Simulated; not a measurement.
# Screening in BiOBr (P4/nmm)

Wanted: ε∞ of BiOBr (P4/nmm) from perturbation theory, a sum over states and the RPA step of G0W0, with cost.

Program: an electronic-structure code. Level of theory: linear response on LDA, plane waves, PAW. Results are calculated unless marked as measured.

The database entry behind the starting cell differs from later determinations by our own check (0.1 to 0.3 % short, probably kX units), so it need not match the best structure at ambient conditions.

## 1. The structure

Symmetry: P4/nmm, No. 129, tetragonal system. Conventional cell: a = 3.916 Å, b = 3.916 Å, c = 8.077 Å, α = 90.00°, β = 90.00°, γ = 90.00°. Bi has 4 O at 2.32 Å and 4 Br at 3.18 Å nearest. Br has 4 Bi at 3.18 Å nearest. Nearest to O lie 4 Bi at 2.32 Å. Farther neighbours and most contacts between anions are not listed.

The cell and positions come from the Crystallography Open Database and are kept as given unless a step says otherwise. Spin-orbit coupling is left out unless a step names it. The default PAW set here is soft_2. Its files were made with PBE.

## 2. Response to a homogeneous field

ε∞ sets how strongly the crystal screens. Perturbation theory gives it with local fields and without a sum over empty bands.

This step: dielectric response by perturbation theory, LDA, plane waves, PAW.

Input file input.yaml:

```yaml
crystal:
  lattice:
    - [3.916, 0.0, 0.0]
    - [0.0, 3.916, 0.0]
    - [0.0, 0.0, 8.077]
  atoms:
    - { symbol: Bi, position: [0.0, 0.5, 0.154] }
    - { symbol: Bi, position: [0.5, 0.0, 0.846] }
    - { symbol: Br, position: [0.0, 0.5, 0.653] }
    - { symbol: Br, position: [0.5, 0.0, 0.347] }
    - { symbol: O, position: [0.0, 0.0, 0.0] }
    - { symbol: O, position: [0.5, 0.5, 0.0] }
kpoints:
  mp_grid: { grid: [6, 6, 4] }
hamiltonian:
  xc: lda
scf:
  occupations: { method: fixed }
dielectric: {}
```

The run is started by

```bash
$ dft run input.yaml --threads 3 --pin off --max-ram 64512MiB --backend cuda --events-out ev --progress --plain --runs-dir out --devices 1 --max-vram 24GiB  # rebuilt from the run's record
```

Numbers of over 12 decimals in the logs are rounded to 6 here.

The program printed:

```text
GPUs: using 1 of 1 available (devices: 1).
Engine: dft, x86_64-unknown-linux-gnu
Pseudopotentials: kind: paw
Pseudopotential: Bi, paw, valence charge 15, recommended cutoff 420 eV (normal), Bi.paw
Pseudopotential: Br, paw, valence charge 7, recommended cutoff 420 eV (normal), Br.paw
Pseudopotential: O, paw, valence charge 6, recommended cutoff 420 eV (normal), O.paw
Functional definition: SPW92
  exchange = slater_x
  correlation = pw_c
device memory: the entry about to start is reckoned to put 2.8 GiB on a device that reports 70.7 GiB free (of which the cap on the GPU budget leaves the run 24.0 GiB)
GPU FFT provider: cuFFT
GPU libraries: cuBLAS 13.8.2, cuFFT 12.4.0, cuSOLVER 12.3.4
Crystal: 6 atoms, lattice volume = 123.861 Å³
Basis set: ecut = 420 eV, 2419 PW (Γ), exchange–correlation on 60×60×108 points (8 copies of the dense FFT grid, shifted against one another)
Bands: 34, of which v1, the nominal top of the filled ones, is band 28 counted from 1 (27 counted from 0)
Symmetry: 16 space group operations
k-points: 56 of 144 (irreducible under 2 space group operations, time reversal used)
Non-local potential: Bi, projectors of the file, l = 0: 2, l = 1: 2, l = 2: 2, l = 3: 2
Non-local potential: Br, projectors of the file, l = 0: 2, l = 1: 2, l = 2: 2
Non-local potential: O, projectors of the file, l = 0: 2, l = 1: 2, l = 2: 1
PAW form: soft (Blöchl's): semilocal exchange-correlation on the pseudo side does not see the compensation charge
PAW frozen core: Bi, regenerated for the run's functional, and the local potential with it (the file was generated under x = pbe(κ = 0.804, μ = 0.219515), c = pbe(β = 0.066725))
PAW frozen core: Br, regenerated for the run's functional, and the local potential with it (the file was generated under x = pbe(κ = 0.804, μ = 0.219515), c = pbe(β = 0.066725))
PAW frozen core: O, regenerated for the run's functional, and the local potential with it (the file was generated under x = pbe(κ = 0.804, μ = 0.219515), c = pbe(β = 0.066725))
PAW one-centre angular grid: Bi, 590 points (default); XC on 64 Gauss nodes
PAW one-centre angular grid: Br, 110 points (default); XC on 64 Gauss nodes
PAW one-centre angular grid: O, 110 points (default); XC on 64 Gauss nodes
Initial density: superposition of atomic densities (neutral atoms: chi_scale 0, normalization atom), corrected by the library's trained network
Initial wavefunctions: pseudopotential atomic-orbital guess
GPU buffer pool allocated for 48600 grid points (all kernels)
GPU transforms: local potential and band sums: pruned to the plane-wave sphere, on 27×27×54
Functional: x = slater, c = lda
SCF iter   1: F=—  HF=-30671.932987 eV  |F-HF|=—  |Δ(HF+E_count)|=         —  Δρ=1.12e-2  dr2=1.45e-1  ethr=1.77e-3  ⟨swp⟩=4.9  Hψ=6929  notcnv=0  defer=216
preconditioner: auto → Resta (q_TF=auto, 2.390 Å⁻¹)  ε∞=3.4  [insulator: Δε(μ)=2.014 eV  Ē_g=16.277 eV  n_scr=30 (ndim 8)  ℏωp=25.0 eV  f_vac=0.002  ε∞_Penn≈3.4]
SCF iter   2: F=—  HF=-30671.908420 eV  |F-HF|=—  |Δ(HF+E_count)|=   2.46e-2  Δρ=6.01e-3  dr2=5.16e-2  ethr=2.58e-4  ⟨swp⟩=2.0  Hψ=3477  notcnv=0  defer=219
SCF iter   3: F=—  HF=-30671.900141 eV  |F-HF|=—  |Δ(HF+E_count)|=   8.28e-3  Δρ=2.08e-3  dr2=4.19e-3  ethr=9.21e-5  ⟨swp⟩=2.2  Hψ=2590  notcnv=0  defer=224
SCF iter   4: F=—  HF=-30671.899121 eV  |F-HF|=—  |Δ(HF+E_count)|=   1.02e-3  Δρ=5.77e-4  dr2=3.24e-4  ethr=7.49e-6  ⟨swp⟩=2.3  Hψ=2611  notcnv=0  defer=224
SCF iter   5: F=—  HF=-30671.898982 eV  |F-HF|=—  |Δ(HF+E_count)|=   1.39e-4  Δρ=8.79e-5  dr2=9.49e-6  ethr=5.79e-7  ⟨swp⟩=2.5  Hψ=2513  notcnv=0  defer=186
SCF iter   6: F=—  HF=-30671.899146 eV  |F-HF|=—  |Δ(HF+E_count)|=   1.64e-4  Δρ=1.95e-5  dr2=4.81e-7  ethr=1.69e-8  ⟨swp⟩=2.4  Hψ=3079  notcnv=0  defer=134
SCF iter   7: F=—  HF=-30671.899147 eV  |F-HF|=—  |Δ(HF+E_count)|=   1.44e-7  Δρ=2.41e-6  dr2=8.18e-9  ethr=8.59e-10  ⟨swp⟩=2.2  Hψ=2888  notcnv=0  defer=134
SCF iter   8: F=—  HF=-30671.899147 eV  |F-HF|=—  |Δ(HF+E_count)|=   2.19e-9  Δρ=8.83e-7  dr2=9.13e-10  ethr=1.46e-11  ⟨swp⟩=2.9  Hψ=3474  notcnv=0  defer=134
SCF iter   9: F=-30671.899147 eV  HF=-30671.899147 eV  |F-HF|=3.64e-12  |Δ(HF+E_count)|=  1.06e-10  Δρ=1.55e-7  dr2=2.17e-11  ethr=1.00e-12  ⟨swp⟩=8.3  Hψ=9317  notcnv=0
SCF 1 converged in 9 iterations: F = -30671.899147 eV  dr2 = 2.17e-11
  greatest PAW one-centre occupation: 0.991 electrons in one spin orbital (limit 2), on the Bi atom at site 0 (counted from 0), in its partial waves of l = 2
the response reads at least the filled bands of the reference SCF and the lowest empty band at each k-point, and that SCF's band table does not vouch for those bands. The notice of the band table in this run's record says why
device memory: the entry about to start is reckoned to put 0.1 GiB (of the 0.2 GiB reckoned in all, the device holds 0.1 GiB already) on a device that reports 69.7 GiB free (of which the cap on the GPU budget leaves the run 23.9 GiB)
device memory: the entry about to start is reckoned to put 1.8 GiB (of the 1.9 GiB reckoned in all, the device holds 0.1 GiB already) on a device that reports 69.7 GiB free (of which the cap on the GPU budget leaves the run 23.9 GiB)
DFPT response loops at Γ: preconditioner auto → Resta (q_TF=auto, 2.390 Å⁻¹)  ε∞=5.3 (no band partly filled); β = 1.00, the filter's whole step (`scf.mixing.beta` (0.50) is not read by the response loops at its default; to damp them type it under 1.00, their step now; it binds the ground state too); Broyden in place of MSR1
── the response to a field inside a basis, on 8×8×4 k-points: an SCF that follows is theirs, and a resumed run solves both again ──
device memory: the entry about to start is reckoned to put 0.3 GiB on a device that reports 69.4 GiB free (of which the cap on the GPU budget leaves the run 23.9 GiB)
GPU FFT provider: cuFFT
GPU libraries: cuBLAS 13.8.2, cuFFT 12.4.0, cuSOLVER 12.3.4
Bands: 29, of which v1, the nominal top of the filled ones, is band 28 counted from 1 (27 counted from 0)
k-points: 20 of 256
Initial density: handed on by an earlier stage of this run
Initial wavefunctions: pseudopotential atomic-orbital guess (no wavefunctions were taken with the density)
GPU buffer pool allocated for 48600 grid points (all kernels)
GPU transforms: band sums: pruned to the plane-wave sphere, on 27×27×54
Eigensolver: Dense (20 Hₖ)
SCF iter   1: F=—  HF=-30671.851839 eV  |F-HF|=—  |Δ(HF+E_count)|=         —  Δρ=3.43e-4  dr2=3.85e-5  ethr=1.00e-1
preconditioner: auto → Resta (q_TF=auto, 2.390 Å⁻¹)  ε∞=3.8  [insulator: Δε(μ)=2.400 eV  Ē_g=15.017 eV  n_scr=30 (ndim 8)  ℏωp=25.0 eV  f_vac=0.001  ε∞_Penn≈3.8]
SCF iter   2: F=—  HF=-30671.851835 eV  |F-HF|=—  |Δ(HF+E_count)|=   3.62e-6  Δρ=1.53e-4  dr2=2.05e-5  ethr=6.87e-8
SCF iter   3: F=—  HF=-30671.851834 eV  |F-HF|=—  |Δ(HF+E_count)|=   1.58e-6  Δρ=9.35e-5  dr2=3.08e-6  ethr=3.65e-8
SCF iter   4: F=—  HF=-30671.851834 eV  |F-HF|=—  |Δ(HF+E_count)|=   4.08e-8  Δρ=2.25e-5  dr2=2.09e-7  ethr=5.49e-9
SCF iter   5: F=-30671.851834 eV  HF=-30671.851834 eV  |F-HF|=9.28e-10  |Δ(HF+E_count)|=   1.64e-8  Δρ=3.25e-6  dr2=1.09e-8  ethr=3.74e-10
SCF 1 converged in 5 iterations: F = -30671.851834 eV  dr2 = 1.09e-8
  greatest PAW one-centre occupation: 0.991 electrons in one spin orbital (limit 2), on the Bi atom at site 1 (counted from 0), in its partial waves of l = 2
device memory: the entry about to start is reckoned to put 0.1 GiB on a device that reports 70.4 GiB free (of which the cap on the GPU budget leaves the run 23.9 GiB)
device memory: the entry about to start is reckoned to put 1.8 GiB on a device that reports 69.8 GiB free (of which the cap on the GPU budget leaves the run 23.8 GiB)
DFPT response loops at Γ: preconditioner auto → Resta (q_TF=auto, 2.390 Å⁻¹)  ε∞=5.0 (no band partly filled); β = 1.00, the filter's whole step (`scf.mixing.beta` (0.50) is not read by the response loops at its default; to damp them type it under 1.00, their step now; it binds the ground state too); Broyden in place of MSR1
SCF converged after 9 iterations
Free energy (F): -30671.899147 eV
Harris-Foulkes:  -30671.899147 eV  (|F-HF|=3.64e-12)
Internal energy: -30671.899147 eV  (E = F + TS)
E sigma→0 (E₀):  -30671.899147 eV
Fermi energy:    7.225987 eV
--- Per-component energies (eV) ---
  E_band       = -239.440241
  E_kinetic    = 1219.260834
  E_local      = -5452.980900  (includes V_loc(G=0)·N_el)
  E_nonlocal   = 1379.486669
  E_hartree    = 1989.984707
  E_xc         = -970.776804
  E_vxc        = -688.183698  (∫ρ·V_xc dr)
  E_paw        = -25321.044702  (= ΣΔE_a)
  E_vpaw       = -676.996579  (= ΣTr[D̂ρ^β])
  E_aug_tail   = 0.003955  (compensation charges beyond the density's cutoff)
  E_ewald      = -3516.430001
  E_core_change = 0.597096  (= ΣΔE_core)
  E_smearing   = -0.000000  (= −TS)
  E_closure    = -0.000000  (closes the sum)
  Σ components = -30671.899147   (vs F -30671.899147, Δ=0.00e0)
--- Band table (eV; the first three rows and the last of 56) ---
  k-point 0: bands = [... 24 lower, 6.2316, 6.5007, 6.5007, 6.5690, 9.5245, 10.4354, 12.1104, 12.1104, ... 2 higher]
  k-point 1: bands = [... 24 lower, 6.2004, 6.6892, 6.6892, 6.8462, 9.3957, 10.0656, 12.0210, 12.0210, ... 2 higher]
  k-point 2: bands = [... 24 lower, 6.3015, 6.8156, 6.8156, 7.1212, 9.3356, 9.6181, 11.9350, 11.9350, ... 2 higher]
  k-point 55: bands = [... 24 lower, 6.1462, 6.1462, 6.2268, 6.2268, 11.2201, 11.2201, 12.4926, 12.4926, ... 2 higher]
--- Dielectric response (ions clamped): 3 representative field directions + reference, inside a basis on a mesh of 256 k-points (Σ response iterations 12) ---
  ε∞ (high-frequency dielectric tensor):
        7.596849    -0.000000    -0.000000
       -0.000000     7.596849    -0.000000
       -0.000000    -0.000000     5.668640
  Born effective charges Z* (e; rows j = field, columns β = displacement):
    site 0:
         5.66727   -0.00000   -0.00000
        -0.00000    5.66727   -0.00000
        -0.00000    0.00000    3.44833
    site 1:
         5.66727   -0.00000   -0.00000
        -0.00000    5.66727   -0.00000
        -0.00000    0.00000    3.44833
    site 2:
        -2.12609    0.00000    0.00000
         0.00000   -2.12609    0.00000
         0.00000   -0.00000   -1.20576
    site 3:
        -2.12609    0.00000    0.00000
         0.00000   -2.12609    0.00000
         0.00000   -0.00000   -1.20576
    site 4:
        -3.54119   -0.00000    0.00000
        -0.00000   -3.54119    0.00000
         0.00000    0.00000   -2.24258
    site 5:
        -3.54119   -0.00000    0.00000
        -0.00000   -3.54119    0.00000
         0.00000    0.00000   -2.24258
  Z* charge neutrality: 9.908e-3 e pre-enforcement
  solved inside a basis spanned on kpoints, on 8×8×4 k-points, its susceptibility summed on 10×10×4: ε∞ is read to err by 3.0e-2, Z* by 2.9e-2 e (field_mesh: kpoints solves on kpoints); Z* is corrected for what the basis lacks
```

The job ended after 27 s (1 × NVIDIA H100 80GB HBM3 (shared by 3 runs) with 3 threads of AMD EPYC 7R13 (Zen 3), shared host; peak memory 1.9 GiB; 56 s of CPU time).

Numbers from this step:

| Property | Result |
| --- | --- |
| stated error of ε∞ | 0.03 |

One over ε∞ averages 0.15, under the quarter of exact exchange in PBE0, which by this rule of thumb may open the gap too far.

High-frequency dielectric tensor:

```
7.60 0.00 0.00
0.00 7.60 0.00
0.00 0.00 5.67
```

Born effective charge (e), principal values of the symmetric part by kind of site:

```csv
atom,atoms with these values,low,middle,high,mean
Bi1,2,3.45,5.67,5.67,4.93
Br3,2,-2.13,-2.13,-1.21,-1.82
O5,2,-3.54,-3.54,-2.24,-3.11
```

In full for O5:

```
-3.54  0.00  0.00
 0.00 -3.54  0.00
 0.00  0.00 -2.24
```

## 3. Independent-particle spectrum

The independent-particle spectrum shows where the oscillator strength lies, before excitons and local fields.

This step: independent-particle optics on LDA, plane waves, PAW.

input.yaml, as its differences from that of step 2:

```diff
@@ -18,2 +18,4 @@
   occupations: { method: fixed }
-dielectric: {}
+  n_extra_bands: 84
+output:
+  optics: { e_range: [0, 25], de: 0.1, sigma: 0.2 }
```

The program printed:

```text
[...]
GPUs: using 1 of 1 available (devices: 1).
[...]
GPU FFT provider: cuFFT
GPU libraries: cuBLAS 13.8.2, cuFFT 12.4.0, cuSOLVER 12.3.4
Crystal: 6 atoms, lattice volume = 123.861 Å³
Basis set: ecut = 420 eV, 2419 PW (Γ)
Bands: 112, of which v1, the nominal top of the filled ones, is band 28 counted from 1 (27 counted from 0)
Symmetry: 16 space group operations
[...]
k-points: 30 of 144
[...]
GPU buffer pool allocated for 39366 grid points (all kernels)
[...]
SCF iter   1: F=—  HF=-30671.934874 eV  |F-HF|=—  |Δ(HF+E_count)|=         —  Δρ=1.11e-2  dr2=1.42e-1  ethr=1.77e-3  ⟨swp⟩=4.2  Hψ=11415  notcnv=0  defer=2435
[...]
SCF iter  10: F=-30671.899149 eV  HF=-30671.899149 eV  |F-HF|=7.28e-12  |Δ(HF+E_count)|=  1.09e-11  Δρ=3.38e-8  dr2=1.92e-12  ethr=1.00e-12  ⟨swp⟩=15.4  Hψ=31423  notcnv=0
SCF 1 converged in 10 iterations: F = -30671.899149 eV  dr2 = 1.92e-12
[...]
Optics k sum: 0 of 30 k-points
Optics k sum: 2 of 30 k-points
[...]
Optics k sum: 30 of 30 k-points
[...]
SCF converged after 10 iterations
Free energy (F): -30671.899149 eV
[...]
Internal energy: -30671.899149 eV  (E = F + TS)
E sigma→0 (E₀):  -30671.899149 eV
Fermi energy:    7.225987 eV
[...]
--- Band table (eV; the first three rows and the last of 30) ---
  k-point 0: bands = [... 24 lower, 6.2316, 6.5007, 6.5007, 6.5690, 9.5245, 10.4354, 12.1104, 12.1104, ... 80 higher]
  k-point 1: bands = [... 24 lower, 6.2004, 6.6892, 6.6892, 6.8462, 9.3957, 10.0656, 12.0210, 12.0210, ... 80 higher]
  k-point 2: bands = [... 24 lower, 6.3015, 6.8156, 6.8156, 7.1212, 9.3356, 9.6181, 11.9350, 11.9350, ... 80 higher]
  k-point 29: bands = [... 24 lower, 6.1462, 6.1462, 6.2268, 6.2268, 11.2201, 11.2201, 12.4926, 12.4926, ... 80 higher]
```

Elapsed: 15 s, on 1 × NVIDIA H100 80GB HBM3 (shared by 3 runs) with 3 threads; peak memory 1.8 GiB; 26 s of CPU time.

This step gave:

```yaml
eps_infinity_without_local_fields_xx_yy_zz: 8.150, 8.150, 6.780
electrons_in_the_f_sum_xx_yy_zz: 53.90, 53.90, 53.87
bands_in_the_explicit_sum_the_static_value_is_completed_to_all_bands: 112
```

The sum gives ε∞ = 8.15 and 6.78 without local fields.

(Continued in part 2 of 2.)

[Paths, hosts, dates, memory and timing lines, banners, echoed tables and standing remarks are left out of the program output.]

[Logs are printed without paths, hosts, clocks, repeated set-up lines and the standing remarks that a program may print on its own settings, such as how far it seeks lower states.]

[Runs of the session that timed out or met a known fault of the program may be left out.]

[Cells called generated may have been cut or substituted from an entry of the Crystallography Open Database or the Materials Project.]

[Hosts, paths, dates, database ids (printed as entryN), source tags and the programs' standing remarks are cut or masked in the printed files.]
